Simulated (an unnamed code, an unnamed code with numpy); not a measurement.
# Band extrema and thermoelectric coefficients of NaH, part 2 of 2

Aim: where do the bands of NaH have their extrema, how heavy are electrons and holes, and what Seebeck coefficient follows?

unnamed code; DFT PBEsol, scalar-relativistic, plane waves, norm-conserving pseudopotentials.

So far, gap on the ground-state mesh (eV): step 2 (a first look on a coarse mesh) 3.57; step 3 (relaxation) 3.61; step 4 (tighter thresholds) 3.61; step 8 (curvature at the band edges) 3.61.

### 9. Boltzmann transport at constant relaxation time

Boltzmann transport with one relaxation time: doping only moves the chemical potential, and τ drops out of the Seebeck and Hall coefficients.

This step: DFT PBEsol, scalar-relativistic, plane waves, norm-conserving pseudopotentials (unnamed code with numpy post-processing).

This step gave:

```
hole density-of-states mass at 300 K     : 5.84 m_e, all valleys
electron density-of-states mass at 300 K : 1.51 m_e, all valleys; rough where light
gap used                                 : 3.608 eV
```

Rigid bands, constant relaxation time; rows that the mesh does not resolve are left out; x, y and z agree. Transport, by row, the first 40 of 48 rows:

```
T (K)  doping (cm^-3, + holes)  mu - E_VBM (eV)  S x (uV/K)  sigma/tau x (1/(Ω m s))  kappa_e/tau x (W/(m K s))  S² sigma/tau x (W/(m K² s))  R_H, B along z (cm³/C)  Lorenz number (1e-8 V²/K²)  conductivity mass (m_e)  minority/majority carriers  mean S with tau ~ 1/DOS (uV/K)
  300                 -1.00e21            3.839       -45.8                  5.78e19                    4.06e14                      1.21e11                -0.00453                        2.34                    0.487                    1.10e-65                           -29.8
  300                 -3.00e20            3.708       -97.4                  1.76e19                    1.14e14                      1.67e11                 -0.0149                        2.16                     0.48                    5.90e-63                           -69.6
  300                 -1.00e20            3.647      -167.5                  5.90e18                    3.56e13                      1.66e11                  -0.045                        2.01                    0.477                    2.00e-61                          -129.1
  300                 -3.00e19            3.603      -260.4                  1.78e18                    1.02e13                      1.20e11                  -0.151                        1.92                    0.476                    3.60e-60                            -216
  300                 -1.00e19             3.57      -351.7                  5.93e17                    3.36e12                      7.33e10                  -0.453                        1.89                    0.475                    3.70e-59                            -305
  300                 -3.00e18            3.538      -454.3                  1.78e17                    1.00e12                      3.67e10                   -1.51                        1.88                    0.475                    4.30e-58                          -406.7
  300                 -1.00e18            3.509      -548.6                  5.93e16                    3.34e11                      1.79e10                   -4.53                        1.88                    0.475                    4.00e-57                          -500.7
  300                 -1.00e17             3.45      -746.8                  5.93e15                    3.34e10                       3.31e9                   -45.3                        1.88                    0.475                    4.00e-55                          -698.9
  300                  1.00e17           0.2112       934.6                  1.97e15                    1.22e10                       1.72e9                      44                        2.06                     1.43                    4.00e-55                           867.3
  300                  1.00e18           0.1517       736.2                  1.97e16                    1.22e11                      1.07e10                     4.4                        2.06                     1.43                    4.00e-57                           668.9
  300                  3.00e18           0.1232       641.6                  5.91e16                    3.65e11                      2.43e10                    1.47                        2.06                     1.43                    4.40e-58                           574.3
  300                  1.00e19            0.092       538.1                  1.97e17                    1.22e12                      5.70e10                   0.439                        2.06                     1.43                    4.00e-59                           470.9
  300                  3.00e19           0.0631         444                  5.90e17                    3.65e12                      1.16e11                   0.146                        2.06                     1.43                    4.30e-60                           377.1
  300                  1.00e20           0.0304       342.5                  1.97e18                    1.22e13                      2.31e11                  0.0434                        2.07                     1.43                    3.60e-61                           276.4
  300                  3.00e20          -0.0025       253.7                  5.88e18                    3.68e13                      3.78e11                   0.014                        2.08                     1.44                    3.40e-62                             190
  300                  1.00e21          -0.0474         167                  1.94e19                    1.22e14                      5.43e11                 0.00381                        2.09                     1.45                    1.80e-63                           112.3
  600                 -1.00e21            3.831       -87.5                  5.74e19                    7.47e14                      4.39e11                -0.00454                        2.17                    0.491                    7.60e-33                           -60.3
  600                 -3.00e20            3.688      -163.4                  1.75e19                    2.08e14                      4.67e11                  -0.015                        1.98                    0.483                    4.00e-31                          -126.7
  600                 -1.00e20            3.606      -248.1                  5.86e18                    6.66e13                      3.60e11                  -0.045                        1.89                    0.481                    5.90e-30                          -205.6
  600                 -3.00e19            3.534        -348                  1.76e18                    1.96e13                      2.13e11                   -0.15                        1.86                     0.48                    7.80e-29                          -302.8
  600                 -1.00e19            3.475      -441.5                  5.87e17                    6.51e12                      1.14e11                   -0.45                        1.85                     0.48                    7.40e-28                          -395.5
  600                 -3.00e18            3.412      -544.8                  1.76e17                    1.95e12                      5.23e10                    -1.5                        1.85                     0.48                    8.40e-27                          -498.6
  600                 -1.00e18            3.355      -639.4                  5.87e16                    6.50e11                      2.40e10                    -4.5                        1.84                     0.48                    7.60e-26                            -593
  600                 -1.00e17            3.236      -837.7                  5.87e15                    6.50e10                       4.12e9                   -45.1                        1.84                     0.48                    7.60e-24                          -791.4
  600                  1.00e17           0.4834        1028                  1.91e15                    1.88e10                       2.02e9                    32.3                        1.64                     1.47                    7.60e-24                           985.5
  600                  1.00e18           0.3643       829.5                  1.91e16                    1.88e11                      1.31e10                    3.23                        1.64                     1.47                    7.60e-26                             787
  600                  3.00e18           0.3075       734.9                  5.73e16                    5.65e11                      3.10e10                    1.08                        1.64                     1.47                    8.50e-27                           692.4
  600                  1.00e19           0.2451       631.2                  1.91e17                    1.88e12                      7.61e10                   0.323                        1.64                     1.47                    7.60e-28                           588.8
  600                  3.00e19            0.188       536.6                  5.73e17                    5.64e12                      1.65e11                   0.107                        1.64                     1.47                    8.40e-29                           494.6
  600                  1.00e20           0.1248       433.3                  1.91e18                    1.88e13                      3.59e11                   0.032                        1.64                     1.48                    7.40e-30                           392.2
  600                  3.00e20           0.0653       339.8                  5.72e18                    5.63e13                      6.61e11                  0.0104                        1.64                     1.48                    7.80e-31                           301.5
  600                  1.00e21          -0.0063       239.7                  1.90e19                    1.87e14                      1.09e12                 0.00292                        1.64                     1.49                    5.90e-32                           210.6
  900                 -1.00e21            3.816      -122.3                  5.68e19                    1.05e15                      8.49e11                -0.00455                        2.06                    0.497                    9.30e-22                           -88.2
  900                 -3.00e20            3.653      -208.7                  1.73e19                    2.97e14                      7.54e11                 -0.0151                        1.91                    0.488                    2.50e-20                          -167.9
  900                 -1.00e20            3.547      -297.7                  5.80e18                    9.66e13                      5.14e11                 -0.0452                        1.85                    0.486                    3.00e-19                          -253.7
  900                 -3.00e19            3.447      -399.4                  1.74e18                    2.87e13                      2.78e11                  -0.151                        1.83                    0.486                    3.60e-18                            -354
  900                 -1.00e19            3.359      -493.4                  5.81e17                    9.54e12                      1.41e11                  -0.451                        1.83                    0.485                    3.30e-17                          -447.6
  900                 -3.00e18            3.265        -597                  1.74e17                    2.86e12                      6.21e10                    -1.5                        1.82                    0.485                    3.70e-16                            -551
  900                 -1.00e18             3.18      -691.6                  5.81e16                    9.53e11                      2.78e10                   -4.51                        1.82                    0.485                    3.40e-15                          -645.6
  900                 -1.00e17            3.001        -890                  5.81e15                    9.53e10                       4.60e9                   -45.1                        1.82                    0.485                    3.40e-13                            -844
```

Mean of the diagonal. Table of Seebeck coefficient by p-type doping:

```
p-type doping (cm^-3)  300 K (μV/K)  600 K (μV/K)  900 K (μV/K)
               1.0e17           935          1028          1067
               1.0e18           736           830           868
               3.0e18           642           735           774
               1.0e19           538           631           670
               3.0e19           444           537           575
               1.0e20           342           433           472
               3.0e20           254           340           377
               1.0e21           167           240           274
```

Table of density of states by energy, zero at the valence-band maximum; read off at these points:

energy (eV), density of states (states/eV/cell) and a bar:
```
   -1.500       0.51 ##########
   -1.250       0.61 ############
   -1.000       0.81 ################
   -0.750       1.04 ####################
   -0.500       1.06 #####################
   -0.250       1.23 ########################
   -0.140       1.54 ##############################
    0.000       0.17 ###
    0.250       0.00 
    0.500       0.00 
    0.750       0.00 
    1.000       0.00 
    1.250       0.00 
    1.500       0.00 
    1.750       0.00 
    2.000       0.00 
    2.250       0.00 
    2.500       0.00 
    2.750       0.00 
    3.000       0.00 
    3.250       0.00 
    3.500       0.00 
    3.750       0.14 ###
    4.000       0.24 #####
    4.250       0.33 ######
    4.500       0.47 #########
    4.750       0.77 ###############
    5.000       1.33 ##########################
```

Settings: bands on 18×18×18 points, 1247 star functions (5 a point), sums on 108×108×108; no shift of the gap.

The thermal density-of-states mass of electrons, 1.5 mₑ, agrees with 1.5 mₑ from the curvature and the valley count.

### 10. What came out

```
gap                                                      : 3.608 eV, indirect
valence-band maximum                                     : W
conduction-band minimum                                  : L
electron masses (mₑ)                                     : 0.222, 0.999, 0.999
electron valleys                                         : 4
hole masses (mₑ)                                         : 1.07, 1.07, 3.39
hole valleys                                             : 6
Seebeck coefficient at 300 K, n-type 1e19 cm⁻³ (x, y, z) : -352, -352, -352 µV/K
Seebeck coefficient at 300 K, p-type 1e19 cm⁻³ (x, y, z) : 538, 538, 538 µV/K
```

What this shows: NaH has an indirect gap of 3.61 eV at this level, from W to L, with conductivity masses of 0.46 mₑ (from the curvature) for electrons and 1.4 mₑ for holes. The conduction valley is strongly anisotropic: its heaviest mass is 4.5 times its lightest. At 1e20 cm⁻³ and 300 K the power factor over τ is larger for holes, by a factor of 1.4; equal relaxation times are assumed, which favours heavy bands. Between 1e17 and 1e18 cm⁻³ the Seebeck coefficient of holes falls by 198 µV/K, the (k/e) ln 10 = 198 µV/K a decade of a non-degenerate gas. Semilocal functionals usually give gaps that are too small, and light masses that are too light along with them.

Measured cost of this study's runs, whether or not they are used above (unnamed code, PBEsol, NaH, 2 atoms, cutoff 1197.3 eV), all on 4 threads of AMD EPYC (Zen 3), shared host:

| run | k-mesh | dense mesh | runs | wall time |
| --- | --- | --- | --- | --- |
| SCF | 6×6×6 | – | 1 | 2.7 s |
| cell relaxation | 8×8×8 | – | 2 | 8.6 to 11 s each |
| SCF, dense-mesh levels and bands, from a saved state | 8×8×8 | 18×18×18 | 1 | 11 s |
| SCF and states at listed k-points, from a saved state | 8×8×8 | – | 3 | 3.9 to 7.5 s each |

Each time is that of one step. Some steps read the files of earlier runs, which need not all be listed here.

[Launcher and loader lines and one remark on files are left out of these logs.]

[Logs are printed without paths, hosts, clocks, repeated set-up lines and the standing remarks that a program may print on its own settings, such as how far it seeks lower states.]

[Hosts, paths, dates, database ids (printed as entryN), source tags and the programs' standing remarks are cut or masked in the printed files.]
